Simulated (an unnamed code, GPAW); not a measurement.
# Optical response of a layer of TiSe2

Wanted: the polarisability per area and the absorbance of a TiSe2 sheet. The cell is first relaxed with the unnamed code.

Main program and level: GPAW 26.7.0; DFT, LDA, plane-wave PAW (GPAW data sets), scalar-relativistic, RPA, optical limit.

**1. The structure**

The cell holds 3 atoms: 2 Se and 1 Ti. Its edges and angles: a = 3.536 Å, b = 3.536 Å, c = 29.929 Å, α = 90.0°, β = 90.0°, γ = 120.0°. It derives from TiSe2. One layer cut from layered TiSe2. Vacuum lies along c. The height across the vacuum is the one that the program set for its solve, not the one typed.

**2. Relaxation**

The structure was built or cut out here, so it is relaxed before any spectrum is computed.

This step: DFT, LDA, plane-wave PAW, default files, scalar-relativistic, relaxation (unnamed code).

Input file input.yaml:

```yaml
crystal:
  lattice:
    - [3.536, 0.0, 0.0]
    - [-1.768, 3.06226583, 0.0]
    - [0.0, 0.0, 19.0644416]
  atoms:
    - { symbol: Se, position: [0.0, 0.0, 0.58037061] }
    - { symbol: Se, position: [0.66666667, 0.33333333, 0.41962939] }
    - { symbol: Ti, position: [0.33333333, 0.66666667, 0.5] }
  periodic: [true, true, false]
kpoints:
  mp_grid: { grid: [7, 7, 1] }
scf:
  occupations: { method: fermi_dirac, width: 0.05 }
hamiltonian:
  xc: lda
output:
  forces: true
  stress: true
relax:
  f_tol: 0.02
  max_steps: 50
  cell: {}
```

On the command line:

```bash
$ dft run input.yaml --threads 1 --pin off --max-ram 4096MiB --backend cpu --events-out ev --progress --plain --runs-dir out
```

Numbers of over 12 decimals in the logs are rounded to 6 here.

The program printed:

```text
Warning: crystal.periodic: the lattice vector that does not repeat stood 0.000° off the slab's normal, 19.064 Å along it as the deck builds it. The run solves the slab on a vector along the normal, 29.929 Å long, with every atom where it was (on the deck's vector they left 16.00 Å outside them, and the widest stretch free of ions among them is 1.53 Å). A fractional position that the run reports is one of the run's ce [...]
crystal.periodic: the lattice vector that does not repeat stood 0.000° off the slab's normal, 19.064 Å along it as the deck builds it. The run solves the slab on a vector along the normal, 29.929 Å long, with every atom where it was (on the deck's vector they left 16.00 Å outside them, and the widest stretch free of ions among them is 1.53 Å). A fractional position that the run reports is one of the run's cell, which [...]
Engine: dft, aarch64-unknown-linux-gnu
Pseudopotentials: kind: paw
Pseudopotential: Se, paw, valence charge 16, recommended cutoff 420 eV (normal), Se.paw
Pseudopotential: Ti, paw, valence charge 12, recommended cutoff 420 eV (normal), Ti.paw
Functional definition: SPW92
  exchange = slater_x
  correlation = pw_c
Crystal: 3 atoms, lattice volume = 324.075 Å³
Basis set: ecut = 420 eV, 6299 PW (Γ)
Bands: 27, of which v1, the nominal top of the filled ones, is band 22 counted from 1 (21 counted from 0)
Symmetry: 12 space group operations
Space group: P-3m1 (ITA 164), of the structure as read, at distance tolerance 6.9e-5 Å
k-points: 8 of 49
Non-local potential: Se, projectors of the file, l = 0: 2, l = 1: 2, l = 2: 3, l = 3: 1
Non-local potential: Ti, projectors of the file, l = 0: 3, l = 1: 2, l = 2: 3, l = 3: 1
PAW form: soft (Blöchl's): semilocal exchange-correlation on the pseudo side does not see the compensation charge
PAW frozen core: Se, regenerated for the run's functional, and the local potential with it (the file was generated under x = pbe(κ = 0.804, μ = 0.219515), c = pbe(β = 0.066725))
PAW frozen core: Ti, regenerated for the run's functional, and the local potential with it (the file was generated under x = pbe(κ = 0.804, μ = 0.219515), c = pbe(β = 0.066725))
PAW one-centre angular grid: Se, 590 points (default); XC on 64 Gauss nodes
PAW one-centre angular grid: Ti, 590 points (default); XC on 64 Gauss nodes
Initial density: superposition of atomic densities (neutral atoms: chi_scale 0, normalization atom), corrected by the library's trained network
Initial wavefunctions: pseudopotential atomic-orbital guess
Functional: x = slater, c = lda
SCF iter   1: F=—  HF=-13220.040142 eV  |F-HF|=—  |Δ(HF+E_count)|=         —  Δρ=2.12e-3  dr2=7.53e-3  ethr=1.77e-3  ⟨swp⟩=12.1  Hψ=1259  notcnv=0
preconditioner: auto → LDOS  [insulator: Δε(μ)=0.421 eV  Ē_g=7.034 eV  σ=0.050 eV  W_gap=0.68  n_scr=18 (ndim 8)  ℏωp=8.3 eV  f_vac=0.773  D(μ)=1.12/eV (n_scr^D=6)  ε∞_Penn≈2.4  β→1.0]
SCF iter   2: F=—  HF=-13220.038961 eV  |F-HF|=—  |Δ(HF+E_count)|=   1.18e-3  Δρ=7.66e-4  dr2=3.18e-3  ethr=1.71e-5  ⟨swp⟩=3.5  Hψ=603  notcnv=0
SCF iter   3: F=—  HF=-13220.038082 eV  |F-HF|=—  |Δ(HF+E_count)|=   8.78e-4  Δρ=4.05e-4  dr2=7.26e-4  ethr=7.22e-6  ⟨swp⟩=3.0  Hψ=476  notcnv=0
SCF iter   4: F=—  HF=-13220.037882 eV  |F-HF|=—  |Δ(HF+E_count)|=   2.01e-4  Δρ=5.94e-5  dr2=3.75e-5  ethr=1.65e-6  ⟨swp⟩=3.0  Hψ=360  notcnv=0
SCF iter   5: F=—  HF=-13220.037919 eV  |F-HF|=—  |Δ(HF+E_count)|=   3.75e-5  Δρ=2.25e-5  dr2=1.75e-6  ethr=8.52e-8  ⟨swp⟩=4.0  Hψ=525  notcnv=0
SCF iter   6: F=-13220.037920 eV  HF=-13220.037920 eV  |F-HF|=1.83e-7  |Δ(HF+E_count)|=   3.26e-7  Δρ=4.97e-6  dr2=8.93e-8  ethr=2.27e-10  ⟨swp⟩=5.2  Hψ=1136  notcnv=0
SCF 1 converged in 6 iterations: F = -13220.037920 eV  dr2 = 8.93e-8
  greatest PAW one-centre occupation: 1.000 electrons in one spin orbital (limit 2), on the Se atom at site 1 (counted from 0), in its partial waves of l = 2
relax step   1: F+E_penalty+E_count = -13220.03791978 eV  Δ(F+E_penalty+E_count) = +0.000e0 eV  max|allowed force component| = 3.890e-1 eV/Å  Δτ_max = 0.0000 Å  P = -3.212 N/m  Ω = 324.075 Å³  fix = [c, alpha, beta]  reactions: c +0.000 N/m  (6 SCF iters, dr2 threshold 1.00e-7 eV, accepted)
Crystal: 3 atoms, lattice volume = 309.655 Å³
Basis set: ecut = 420 eV, 6035 PW (Γ)
Initial density: handed on by an earlier stage of this run
Initial wavefunctions: those handed on with the density
iter 1 solved again at ethr=2.32e-4 eV; its pass at ethr=3.10e-3 eV (dr2=1.02e-1 eV) is discarded
SCF iter   1: F=—  HF=-13220.108252 eV  |F-HF|=—  |Δ(HF+E_count)|=         —  Δρ=3.03e-3  dr2=1.03e-1  ethr=2.32e-4  ⟨swp⟩=2.0  Hψ=1540  notcnv=0
preconditioner: auto → LDOS  [insulator: Δε(μ)=0.328 eV  Ē_g=7.258 eV  σ=0.050 eV  W_gap=0.67  n_scr=18 (ndim 8)  ℏωp=8.4 eV  f_vac=0.773  D(μ)=1.13/eV (n_scr^D=6)  ε∞_Penn≈2.4  β→1.0]
SCF iter   2: F=—  HF=-13220.112578 eV  |F-HF|=—  |Δ(HF+E_count)|=   4.33e-3  Δρ=3.78e-3  dr2=1.39e-1  ethr=2.32e-4  ⟨swp⟩=3.2  Hψ=396  notcnv=0
SCF iter   3: F=—  HF=-13220.095545 eV  |F-HF|=—  |Δ(HF+E_count)|=   1.70e-2  Δρ=6.27e-4  dr2=2.85e-3  ethr=2.32e-4  ⟨swp⟩=2.5  Hψ=335  notcnv=0
SCF iter   4: F=—  HF=-13220.094703 eV  |F-HF|=—  |Δ(HF+E_count)|=   8.42e-4  Δρ=1.69e-4  dr2=3.64e-4  ethr=6.48e-6  ⟨swp⟩=2.9  Hψ=341  notcnv=0
SCF iter   5: F=—  HF=-13220.094600 eV  |F-HF|=—  |Δ(HF+E_count)|=   1.03e-4  Δρ=6.82e-5  dr2=6.31e-5  ethr=8.28e-7  ⟨swp⟩=2.9  Hψ=329  notcnv=0
SCF iter   6: F=—  HF=-13220.094646 eV  |F-HF|=—  |Δ(HF+E_count)|=   4.50e-5  Δρ=1.71e-5  dr2=3.24e-6  ethr=1.43e-7  ⟨swp⟩=3.4  Hψ=375  notcnv=0
SCF iter   7: F=—  HF=-13220.094646 eV  |F-HF|=—  |Δ(HF+E_count)|=   2.18e-7  Δρ=5.39e-6  dr2=4.77e-7  ethr=7.36e-9  ⟨swp⟩=2.6  Hψ=316  notcnv=0
SCF iter   8: F=-13220.094646 eV  HF=-13220.094646 eV  |F-HF|=9.81e-9  |Δ(HF+E_count)|=   9.95e-8  Δρ=1.03e-6  dr2=1.42e-8  ethr=6.82e-10  ⟨swp⟩=7.0  Hψ=943  notcnv=0
SCF 2 converged in 8 iterations: F = -13220.094646 eV  dr2 = 1.42e-8
relax step   2: F+E_penalty+E_count = -13220.09464566 eV  Δ(F+E_penalty+E_count) = -5.673e-2 eV  max|allowed force component| = 1.757e-1 eV/Å  Δτ_max = 0.0191 Å  P = -0.088 N/m  Ω = 309.655 Å³  energy of the carried Pulay correction = +6.319e-4 eV  fix = [c, alpha, beta]  reactions: c -0.000 N/m  (8 SCF iters, dr2 threshold 3.00e-7 eV, accepted)
Crystal: 3 atoms, lattice volume = 303.737 Å³
Basis set: ecut = 420 eV, 5897 PW (Γ)
iter 1 solved again at ethr=4.50e-6 eV; its pass at ethr=3.10e-3 eV (dr2=1.98e-3 eV) is discarded
SCF iter   1: F=—  HF=-13220.096976 eV  |F-HF|=—  |Δ(HF+E_count)|=         —  Δρ=8.53e-4  dr2=1.72e-3  ethr=4.50e-6  ⟨swp⟩=4.0  Hψ=1480  notcnv=0
preconditioner: auto → LDOS  [insulator: Δε(μ)=0.191 eV  Ē_g=7.337 eV  σ=0.050 eV  W_gap=0.60  n_scr=18 (ndim 8)  ℏωp=8.5 eV  f_vac=0.771  D(μ)=1.33/eV (n_scr^D=8)  ε∞_Penn≈2.3  β→1.0]
SCF iter   2: F=—  HF=-13220.096617 eV  |F-HF|=—  |Δ(HF+E_count)|=   3.59e-4  Δρ=4.62e-4  dr2=7.33e-4  ethr=3.90e-6  ⟨swp⟩=3.5  Hψ=482  notcnv=0
SCF iter   3: F=—  HF=-13220.096496 eV  |F-HF|=—  |Δ(HF+E_count)|=   1.21e-4  Δρ=1.85e-4  dr2=1.29e-4  ethr=1.67e-6  ⟨swp⟩=3.5  Hψ=475  notcnv=0
SCF iter   4: F=—  HF=-13220.096525 eV  |F-HF|=—  |Δ(HF+E_count)|=   2.88e-5  Δρ=3.19e-5  dr2=3.71e-6  ethr=2.94e-7  ⟨swp⟩=3.0  Hψ=356  notcnv=0
SCF iter   5: F=—  HF=-13220.096524 eV  |F-HF|=—  |Δ(HF+E_count)|=   9.39e-7  Δρ=8.66e-6  dr2=3.21e-7  ethr=8.44e-9  ⟨swp⟩=3.8  Hψ=472  notcnv=0
SCF iter   6: F=-13220.096524 eV  HF=-13220.096524 eV  |F-HF|=5.62e-8  |Δ(HF+E_count)|=   1.66e-7  Δρ=2.12e-6  dr2=1.27e-8  ethr=6.82e-10  ⟨swp⟩=6.0  Hψ=858  notcnv=0
SCF 3 converged in 6 iterations: F = -13220.096524 eV  dr2 = 1.27e-8
relax step   3: F+E_penalty+E_count = -13220.09652408 eV  Δ(F+E_penalty+E_count) = -1.878e-3 eV  max|allowed force component| = 1.161e-1 eV/Å  Δτ_max = 0.0387 Å  P = +0.173 N/m  Ω = 303.737 Å³  energy of the carried Pulay correction = +8.997e-4 eV  fix = [c, alpha, beta]  reactions: c +0.000 N/m  (6 SCF iters, dr2 threshold 3.00e-7 eV, accepted)
[...]
relax step   4: F+E_penalty+E_count = -13220.09890297 eV  Δ(F+E_penalty+E_count) = -2.379e-3 eV  max|allowed force component| = 4.445e-3 eV/Å  Δτ_max = 0.0164 Å  P = -0.005 N/m  Ω = 306.554 Å³  energy of the carried Pulay correction = +7.716e-4 eV  fix = [c, alpha, beta]  reactions: c -0.000 N/m  (5 SCF iters, dr2 threshold 3.00e-7 eV, accepted)
Initial wavefunctions: pseudopotential atomic-orbital guess (no wavefunctions were taken with the density)
iter 1 solved again at ethr=1.95e-6 eV; its pass at ethr=3.10e-3 eV (dr2=8.56e-4 eV) is discarded
SCF iter   1: F=—  HF=-13220.098230 eV  |F-HF|=—  |Δ(HF+E_count)|=         —  Δρ=2.57e-5  dr2=4.38e-7  ethr=1.95e-6  ⟨swp⟩=5.0  Hψ=1931  notcnv=0
eigensolver tolerance schedule: the retry pair's looser diagonalisation over-reported the residual by 1955.55 of it (diagonalisation noise at an unbounded share of the residual, at the tolerance the schedule requests for it); recorded, not acted on — ethr = c·dr2/N_el stays at c = 1.0e-1
preconditioner: auto → LDOS  [insulator: Δε(μ)=0.257 eV  Ē_g=7.321 eV  σ=0.050 eV  W_gap=0.65  n_scr=18 (ndim 8)  ℏωp=8.5 eV  f_vac=0.772  D(μ)=1.17/eV (n_scr^D=6)  ε∞_Penn≈2.3  β→1.0]
SCF iter   2: F=—  HF=-13220.098223 eV  |F-HF|=—  |Δ(HF+E_count)|=   6.18e-6  Δρ=8.77e-6  dr2=8.31e-7  ethr=9.95e-10  ⟨swp⟩=4.5  Hψ=569  notcnv=0
SCF iter   3: F=—  HF=-13220.098223 eV  |F-HF|=—  |Δ(HF+E_count)|=   3.65e-7  Δρ=4.63e-6  dr2=1.23e-7  ethr=9.95e-10  ⟨swp⟩=2.9  Hψ=423  notcnv=0
SCF iter   4: F=—  HF=-13220.098223 eV  |F-HF|=—  |Δ(HF+E_count)|=   6.88e-9  Δρ=1.89e-6  dr2=1.83e-8  ethr=2.79e-10  ⟨swp⟩=3.6  Hψ=414  notcnv=0
SCF iter   5: F=—  HF=-13220.098223 eV  |F-HF|=—  |Δ(HF+E_count)|=   1.08e-9  Δρ=3.65e-7  dr2=7.89e-10  ethr=4.17e-11  ⟨swp⟩=2.1  Hψ=310  notcnv=0
SCF iter   6: F=—  HF=-13220.098223 eV  |F-HF|=—  |Δ(HF+E_count)|=   1.07e-9  Δρ=1.67e-7  dr2=1.10e-10  ethr=1.79e-12  ⟨swp⟩=3.0  Hψ=347  notcnv=0
SCF iter   7: F=-13220.098223 eV  HF=-13220.098223 eV  |F-HF|=1.06e-10  |Δ(HF+E_count)|=  1.73e-10  Δρ=4.12e-8  dr2=7.17e-12  ethr=1.00e-12  ⟨swp⟩=7.9  Hψ=1360  notcnv=0
SCF 5 converged in 7 iterations: F = -13220.098223 eV  dr2 = 7.17e-12
relax step   5: F+E_penalty+E_count = -13220.09822307 eV  Δ(F+E_penalty+E_count) = +6.799e-4 eV  max|allowed force component| = 4.305e-3 eV/Å  Δτ_max = 0.0000 Å  P = -0.009 N/m  Ω = 306.554 Å³  fix = [c, alpha, beta]  reactions: c -0.000 N/m  stress off target by 8.60e-3 N/m on what of the cell is left free  SCF on the basis re-selected at this cell (its energy is not comparable with the rows above)  (7 SCF iters)
basis re-selected at this cell: Δ(F+E_penalty+E_count) = +6.799e-4 eV, ΔP = -0.004 N/m vs the last step (what re-selecting the basis moved, of the pressure what is left beyond the Pulay correction that the steps carried, after the strain that the cell walked since its last selection, with what the two solves' SCF thresholds leave and, on support functions, any second-order correction that the steps lacked; it is no m [...]
SCF converged after 7 iterations
Free energy (F): -13220.098223 eV
Harris-Foulkes:  -13220.098223 eV  (|F-HF|=1.06e-10)
Internal energy: -13220.089273 eV  (E = F + TS)
E sigma→0 (E₀):  -13220.093748 eV
Entropy (-TS):   -0.008950 eV (-2.983 meV/atom)
Fermi energy:    -5.607665 eV
--- Per-component energies (eV) ---
  E_band       = -1587.111751
  E_kinetic    = 512.958922
  E_local      = -106076.364284  (includes V_loc(G=0)·N_el)
  E_nonlocal   = -1168.185962
  E_hartree    = 52603.857099
  E_xc         = -305.567769
  E_vxc        = -320.824211  (∫ρ·V_xc dr)
  E_paw        = -4651.619097  (= ΣΔE_a)
  E_vpaw       = 257.591017  (= ΣTr[D̂ρ^β])
  E_aug_tail   = -0.001080  (compensation charges beyond the density's cutoff)
  E_ewald      = 45860.072224
  E_core_change = 4.760675  (= ΣΔE_core)
  E_smearing   = -0.008950  (= −TS)
  E_closure    = 0.000000  (closes the sum)
  Σ components = -13220.098223   (vs F -13220.098223, Δ=0.00e0)
--- Forces (eV/Å), atoms counted from 1 ---
  atom   1  Se    -0.00000000     0.00000000    -0.00430455
  atom   2  Se     0.00000000    -0.00000000     0.00430455
  atom   3  Ti     0.00000000    -0.00000000     0.00000000
  max |Σ_I F_I| component: 4.63e-18 eV/Å
--- 2D stress c σ (N/m, compression-positive) ---
       -0.008595      -0.000000      -0.000000
       -0.000000      -0.008595      -0.000000
       -0.000000      -0.000000      -0.000000
  P = ½ c Tr σ = -0.0086 N/m
--- Relaxed structure (4 steps of the walk, 4 accepted, 1 SCFs on fresh bases) ---
  F+E_penalty+E_count = -13220.09822307 eV   max|allowed force component| = 4.305e-3 eV/Å   (the final SCF, on the basis selected at the relaxed cell)
  cell:  # Å, volume = 306.5541 Å³
    - [3.439086, 0.0, 0]
    - [-1.719543, 2.978336, 0]
    - [0, 0, 29.928883]
  atoms:
    - { symbol: Se, position: [0, 0, 0.369799] }
    - { symbol: Se, position: [0.666667, 0.333333, 0.267193] }
    - { symbol: Ti, position: [0.333333, 0.666667, 0.318496] }
```

Wall time 15 s (1 thread of Arm Neoverse V2, shared host); peak memory 0.46 GiB.

With the open boundary the program solves in a cell lengthened to 29.9 Å along the normal; volumes below are of that cell.

The steps of the relaxation:

| step | energy less that of the first step (eV) | largest force component (eV/Å) | volume (Å³) |
| --- | --- | --- | --- |
| 1 | 0.0000 | 0.3890 | 324.08 |
| 2 | -0.0567 | 0.1757 | 309.66 |
| 3 | -0.0586 | 0.1161 | 303.74 |
| 4 | -0.0610 | 0.0044 | 306.55 |
| 5* | -0.0603 | 0.0043 | 306.55 |

Relaxation steps marked * repeat the geometry before them on a plane-wave basis chosen anew for their cell, so energy and pressure can jump there.

Forces are held to the 12 operations that the run works with; a distortion that breaks them can't arise in this run.

| cell as run | before | after | change |
| --- | --- | --- | --- |
| a (Å) | 3.536 | 3.439 | -2.7 % |
| b (Å) | 3.536 | 3.439 | -2.7 % |

Final coordinates:

```xyz
3
Lattice="3.4391 0.0000 0.0000 -1.7195 2.9783 0.0000 0.0000 0.0000 29.9289" Properties=species:S:1:pos:R:3
Se    0.0000    0.0000   11.0677
Se    1.7195    0.9928    7.9968
Ti    0.0000    1.9856    9.5322
```

The relaxation ends with a largest force component of 0.0043 eV/Å.

(Continued in part 2 of 2.)

[Machine, clock and banner lines and Python warnings are left out of the logs.]

[Logs are printed without paths, hosts, clocks, repeated set-up lines and the standing remarks that a program may print on its own settings, such as how far it seeks lower states.]

[Hosts, paths, dates, database ids (printed as entryN), source tags and the programs' standing remarks are cut or masked in the printed files.]
